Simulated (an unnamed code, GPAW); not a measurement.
# Accuracy in the optics of BiAs (model structure)

How far do the settings move the optical read-outs of BiAs (model structure)? The cell was made here by substitution or stacking, whether or not such a phase is known. The cell is first relaxed with the unnamed code.

Calculated with GPAW 26.7.0; DFT, PBE, plane-wave PAW (GPAW data sets), scalar-relativistic, RPA, optical limit.

Most raw output is cut from this account.

### Step 1. Starting point

The cell holds 2 atoms: 1 Bi and 1 As. Its edges and angles: a = 4.193 Å, b = 4.193 Å, c = 26.672 Å, α = 90.0°, β = 90.0°, γ = 60.0°. All Sb replaced by Bi in a single layer of SbAs. Vacuum lies along c. The height across the vacuum is the one that the program set for its solve, not the one typed.

### Step 2. Relaxation

The structure was built or cut out here, so it is relaxed before any spectrum is computed.

This step: DFT, PBE, plane-wave PAW, default files, scalar-relativistic, relaxation (unnamed code).

File input.yaml:

```yaml
crystal:
  lattice:
    - [4.1930637839, 0.0, 0.0]
    - [2.096531892, 3.6312997566, 0.0]
    - [0.0, 0.0, 17.39222307]
  atoms:
    - { symbol: Bi, position: [0.6666666667, 0.6666666667, 0.54128088] }
    - { symbol: As, position: [0.0, 0.0, 0.45871912] }
  periodic: [true, true, false]
kpoints:
  mp_grid: { grid: [6, 6, 1] }
scf:
  occupations: { method: fermi_dirac, width: 0.05 }
hamiltonian:
  xc: pbe
output:
  forces: true
  stress: true
relax:
  f_tol: 0.02
  max_steps: 50
  cell: {}
```

Launch:

```console
$ dft run input.yaml --threads 1 --pin off --max-ram 4096MiB --backend cpu --events-out ev --progress --plain --runs-dir out
```

Run time: 33 s. Hardware: 1 thread of Arm Neoverse V1, shared host; peak memory 0.48 GiB.

With the open boundary the program solves in a cell lengthened to 26.7 Å along the normal; volumes below are of that cell.

Relaxation path:

```csv
step,energy less that of the first step (eV),largest force component (eV/Å),volume (Å³)
1,0.0000,0.3712,406.11
2,0.0167,1.2068,382.40
3,-0.0473,0.0778,394.49
4,-0.0703,0.1296,384.17
5,-0.0834,0.0452,369.21
6,-0.0836,0.0017,370.43
7*,-0.0827,0.0019,370.43
```

Relaxation steps marked * repeat the geometry before them on a plane-wave basis chosen anew for their cell, so energy and pressure can jump there. Relaxation step 2 was tried and not accepted.

Forces are held to the 6 operations that the run works with; a distortion that breaks them can't arise in this run.

```csv
cell as run,before,after,change
a (Å),4.193,4.005,-4.5 %
b (Å),4.193,4.005,-4.5 %
```

The atoms that moved most (Å, along periodic axes as changes of fractional coordinates times the final cell, across vacuum about the mean position):

```csv
atom,dx,dy,dz,length
Bi1,0.000,0.000,0.055,0.055
As2,0.000,0.000,-0.055,0.055
```

Final coordinates:

```xyz
2
Lattice="4.0046 0.0000 0.0000 2.0023 3.4681 0.0000 0.0000 0.0000 26.6719" Properties=species:S:1:pos:R:3
Bi    4.0046    2.3121    9.4690
As    0.0000    0.0000    7.9232
```

The relaxation ends with a largest force component of 0.0019 eV/Å.

### Step 3. Ground state

First the ground state: is it a metal or has it a gap?

This step: DFT, PBE, plane-wave PAW (GPAW data sets), scalar-relativistic, ground state (GPAW 26.7.0).

The cell differs from the one that the last finished run ended in (c 26.672 → 17.392 Å).

File gs.py:

```python
from ase import Atoms
from ase.dft.bandgap import bandgap
from gpaw import GPAW, PW, FermiDirac

atoms = Atoms(['Bi', 'As'],
              cell=[[4.004642134691, -0.000000000029, 0.000000000000],
                    [2.002321067370, 3.468121821693, 0.000000000000],
                    [0.000000000000, 0.000000000000, 17.392223070000]],
              scaled_positions=[[0.666666666667, 0.666666666667, 0.544438812700],
                                [0.000000000000, 0.000000000000, 0.455561187300]],
              pbc=[True, True, False])
atoms.calc = GPAW(mode=PW(450), xc='PBE', kpts={'size': (7, 7, 1), 'gamma': True},
                  occupations=FermiDirac(0.05), maxiter=150, txt='gs.txt')
print('energy (eV)', atoms.get_potential_energy())
print('Fermi level (eV)', atoms.calc.get_fermi_level())
print('valence electrons', atoms.calc.get_number_of_electrons())
print('gap (eV)', bandgap(atoms.calc, output=None)[0])
print('direct gap (eV)', bandgap(atoms.calc, direct=True, output=None)[0])
atoms.calc.write('gs.gpw')
```

Launch:

```console
$ OMP_NUM_THREADS=1 python gs.py
```

This step gave:

```
energy                 : -9.142 eV
Fermi energy           : -1.792 eV
gap on the k-mesh      : 1.095 eV
direct gap on the mesh : 1.095 eV
electrons              : 20
```

There is a gap, 1.09 eV on this mesh (points off the mesh can give less), so no carriers' term is needed.

### Step 4. Bands for the response

At the fixed density, many empty bands are solved on the mesh of the response, since the spectrum sums over them.

This step: DFT, PBE, plane-wave PAW (GPAW data sets), scalar-relativistic, bands at fixed density (GPAW 26.7.0).

File nscf.py:

```python
from ase.dft.bandgap import bandgap
from gpaw import GPAW, FermiDirac

calc = GPAW('gs.gpw').fixed_density(kpts={'size': (18, 18, 1), 'gamma': True}, nbands=51, convergence={'bands': 45},
                                    occupations=FermiDirac(0.001), txt='nscf.txt')
print('gap (eV)', bandgap(calc, output=None)[0])
print('direct gap (eV)', bandgap(calc, direct=True, output=None)[0])
print('top band over the Fermi level (eV)', min(calc.get_eigenvalues(kpt=k)[44] for k in range(len(calc.get_ibz_k_points()))) - calc.get_fermi_level())
calc.write('full.gpw', mode='all')
```

Launch:

```console
$ OMP_NUM_THREADS=1 python nscf.py
```

### Step 5. Dielectric function, RPA

Local fields let the induced charge screen the field inside the cell, which as a rule lowers ε, most along directions where the density is uneven.

This step: DFT, PBE, plane-wave PAW (GPAW data sets), scalar-relativistic, RPA, optical limit (GPAW 26.7.0).

File df.py:

```python
from gpaw.response.df import DielectricFunction

df = DielectricFunction('full.gpw', frequencies={'type': 'nonlinear', 'domega0': 0.03, 'omega2': 8},
                        ecut=50,
                        eta=0.2,
                        nbands=45,
                        truncation='2D',
                        txt='df.txt')
for direction in ['x', 'z']:
    df.get_polarizability(xc='RPA', direction=direction, filename=f'df_{direction}.csv')
```

Launch:

```console
$ OMP_NUM_THREADS=1 python df.py
```

Read-outs, printed or worked out from the files:

| Property | Result |
| --- | --- |
| static polarisability along x | 5.632 Å |

Sum at mesh points, not converged in k; values under the direct gap are tails of Lorentzian lines. Table of absorbance of the free sheet, E ∥ x by photon energy; read off at these points:

photon energy (eV), absorbance of the free sheet, E ∥ x (%) and a bar:
```
     0.00        0.0 
     0.50        0.1 
     1.00        1.1 ###
     1.50        2.8 #######
     2.00        5.8 ##############
     2.50       10.4 #########################
     2.62       11.0 ###########################
     3.00       10.0 ########################
     3.50       12.3 ##############################
     4.00       10.3 #########################
     4.50       10.8 ##########################
     5.00        9.3 #######################
     5.50        8.1 ####################
     6.00        5.1 ############
     6.50        4.3 ###########
     7.00        3.9 ##########
     7.50        3.9 ##########
     8.00        3.9 #########
     8.50        2.9 #######
     9.00        2.7 #######
     9.50        3.1 ########
    10.00        3.0 #######
    10.50        2.5 ######
    11.00        2.3 ######
    11.50        2.1 #####
    12.00        2.1 #####
    12.50        1.8 ####
    13.00        1.8 ####
    13.50        1.6 ####
    14.00        1.7 ####
    14.50        1.6 ####
    15.00        1.8 #####
    15.50        1.8 ####
    16.00        2.2 #####
    16.13        2.6 ######
    16.50        2.1 #####
```

The absorbance of the free sheet, E ∥ x has its highest peak at 3.47 eV. 

### Step 6. Local-field cutoff, 100 eV

Local fields come from the short-wavelength part of the response; the cutoff sets how many plane waves describe it.

File df.py:

```python
from gpaw.response.df import DielectricFunction

df = DielectricFunction('full.gpw', frequencies={'type': 'nonlinear', 'domega0': 0.03, 'omega2': 8},
                        ecut=100,
                        eta=0.2,
                        nbands=45,
                        truncation='2D',
                        txt='df.txt')
for direction in ['z']:
    df.get_polarizability(xc='RPA', direction=direction, filename=f'df_{direction}.csv')
```

Launch:

```console
$ OMP_NUM_THREADS=1 python df.py
```

The runs together. The Im polarisability per area by photon energy; read off at these points:

```csv
photon energy (eV),base run (Å),"local-field cutoff, 100 eV (Å)"
0.0,0,0
1.0,0.00160,0.00159
2.0,0.0111,0.0109
3.0,0.0131,0.0129
4.0,0.0254,0.0252
5.0,0.0775,0.0778
5.6,0.116,0.117
6.0,0.0859,0.0860
7.0,0.0453,0.0449
8.0,0.0940,0.0926
9.0,0.160,0.159
10.0,0.167,0.167
11.0,0.198,0.199
12.0,0.272,0.272
13.0,0.350,0.349
13.9,0.538,0.536
14.0,0.531,0.529
15.0,0.440,0.439
16.0,0.563,0.557
```

The Im polarisability per area (base run) has a distinct peak at 13.9 eV. 

### Step 7. Broadening, 0.02 eV

The broadening is typed; it stands in for lifetimes and for the finite mesh, and it sets peak heights.

File df.py:

```python
from gpaw.response.df import DielectricFunction

df = DielectricFunction('full.gpw', frequencies={'type': 'nonlinear', 'domega0': 0.03, 'omega2': 8},
                        ecut=50,
                        eta=0.02,
                        nbands=45,
                        truncation='2D',
                        txt='df.txt')
for direction in ['x']:
    df.get_polarizability(xc='RPA', direction=direction, filename=f'df_{direction}.csv')
```

Launch:

```console
$ OMP_NUM_THREADS=1 python df.py
```

Numbers from this step:

| Quantity | Value |
| --- | --- |
| static polarisability along x | 5.679 Å |

The absorbance of the free sheet has structure finer than the step of the table below, so its rows give means over 0.5 eV, whole bins alone (the curve runs from 0 to 16.5 eV). Peaks (eV: height): base run 3.47: 12.3; broadening, 0.02 eV 2.28: 16.6, 2.62: 18.5, 2.90: 15.0, 3.14: 16.9, 3.38: 16.4, 3.51: 19.8, 4.79: 13.6.

The runs together. The absorbance of the free sheet by photon energy; means over each step:

```csv
photon energy (eV),base run (%),"broadening, 0.02 eV (%)"
0.5,0.116,0.0130
1.0,1.03,1.19
1.5,2.51,2.19
2.0,5.92,6.06
2.5,10.3,12.8
3.0,10.3,9.79
3.5,11.7,13.0
4.0,10.4,10.1
4.5,10.6,11.2
5.0,9.40,9.37
5.5,7.70,8.07
6.0,5.08,4.22
6.5,4.35,3.88
7.0,3.95,3.46
7.5,3.97,3.83
8.0,3.81,4.00
8.5,2.99,2.52
9.0,2.79,2.46
9.5,3.12,3.23
10.0,3.03,3.03
10.5,2.49,2.22
11.0,2.27,2.13
11.5,2.08,1.88
12.0,2.07,2.08
12.5,1.82,1.63
13.0,1.79,1.74
13.5,1.67,1.52
14.0,1.67,1.58
14.5,1.65,1.48
15.0,1.84,1.88
15.5,1.78,1.66
16.0,2.23,2.43
```

The static polarisability goes from 5.63 to 5.68 Å.

### Step 8. A changed input

In this try the input is made faulty on purpose, to show what that does.

File df.py:

```python
from gpaw.response.df import DielectricFunction

df = DielectricFunction('full.gpw', frequencies={'type': 'nonlinear', 'domega0': 0.03, 'omega2': 8},
                        ecut=50,
                        eta=0.2,
                        nbands=45,
                        txt='df.txt')
for direction in ['z']:
    df.get_dielectric_function(xc='RPA', direction=direction, filename=f'df_{direction}.csv')
```

Launch:

```console
$ OMP_NUM_THREADS=1 python df.py
```

The run finished. A setting was moved off its sound value on purpose, so it serves as a test and not as the result.

The fault put into the input: no Coulomb truncation for a sheet.

The cure is to go back to the base run's input.

### Step 9. Scissors of 0.5 eV

A scissors shift moves all empty bands up rigidly, as a cheap stand-in for the quasiparticle correction.

File df.py:

```python
from gpaw.response.df import DielectricFunction

df = DielectricFunction('full.gpw', frequencies={'type': 'nonlinear', 'domega0': 0.03, 'omega2': 8},
                        ecut=50,
                        eta=0.2,
                        nbands=45,
                        truncation='2D',
                        eshift=0.5,
                        txt='df.txt')
for direction in ['x']:
    df.get_polarizability(xc='RPA', direction=direction, filename=f'df_{direction}.csv')
```

Launch:

```console
$ OMP_NUM_THREADS=1 python df.py
```

Numbers from this step:

- static polarisability along x: 4.757 Å
- strongest absorbance peak: 3.984 eV
- peak absorbance: 13.91 %

The runs together. Absorbance of the free sheet against photon energy; read off at these points:

```csv
photon energy (eV),base run (%),scissors of 0.5 eV (%)
0.00,0,0
0.50,0.0938,0.0391
1.00,1.07,0.231
1.50,2.75,1.64
2.00,5.83,3.68
2.50,10.4,7.23
2.62,11.0,9.38
3.00,9.99,12.3
3.50,12.3,11.5
4.00,10.3,13.9
4.50,10.8,11.5
5.00,9.34,12.0
5.50,8.06,10.3
6.00,5.11,8.87
6.50,4.31,5.62
7.00,3.91,4.72
7.50,3.92,4.24
8.00,3.86,4.23
8.50,2.91,4.13
9.00,2.72,3.12
9.50,3.10,2.91
10.00,3.03,3.29
10.50,2.45,3.21
11.00,2.29,2.60
11.50,2.05,2.42
12.00,2.13,2.17
12.50,1.80,2.25
13.00,1.79,1.90
13.50,1.64,1.89
14.00,1.68,1.73
14.50,1.63,1.77
15.00,1.84,1.71
15.50,1.78,1.94
16.00,2.24,1.87
16.13,2.63,1.81
16.50,2.14,2.35
```

The static polarisability goes from 5.63 to 4.76 Å.

### Step 10. Runs side by side

Missteps, static runs and runs along another axis are left out of this table.

Results by setting:

```csv
no.,run,static polarisability along x (Å)
1,"dielectric function, RPA",5.632
2,"broadening, 0.02 eV",5.679
3,scissors of 0.5 eV,4.757
```

### Step 11. Results

| Property | Result |
| --- | --- |
| static polarisability along x | 5.63 Å |

In words: The static polarisability, missteps apart, moves most in “scissors of 0.5 eV” (-16 %). It changes by under 1 % in “broadening, 0.02 eV”. On the mesh the gap is 1.09 eV and the least direct gap 1.09 eV. Across the runs of step 10 the static polarisability along x runs from 4.76 Å (scissors of 0.5 eV) to 5.68 Å (broadening, 0.02 eV). Excitons and phonon-assisted transitions are missing; PBE gaps are as a rule too small, which pulls the onset down and the polarisability up, while the missing spin-orbit coupling works the other way with such heavy atoms. Spin-orbit coupling is left out although heavy atoms are present. The curves end at 17 eV, about where the summed bands run out. GPAW gives the polarisability directly, with the Coulomb interaction cut off across the sheet. In the base run the sum runs over mesh points 0.10 Å⁻¹ apart with no interpolation, so peaks are partly noise of the mesh; over so small a direct gap single mesh points weigh heavily, so ε∞, n and their changes from run to run can be far off.

[Machine, clock and banner lines and Python warnings are left out of the logs.]

[Logs are printed without paths, hosts, clocks, repeated set-up lines and the standing remarks that a program may print on its own settings, such as how far it seeks lower states.]

[Hosts, paths, dates, database ids (printed as entryN), source tags and the programs' standing remarks are cut or masked in the printed files.]
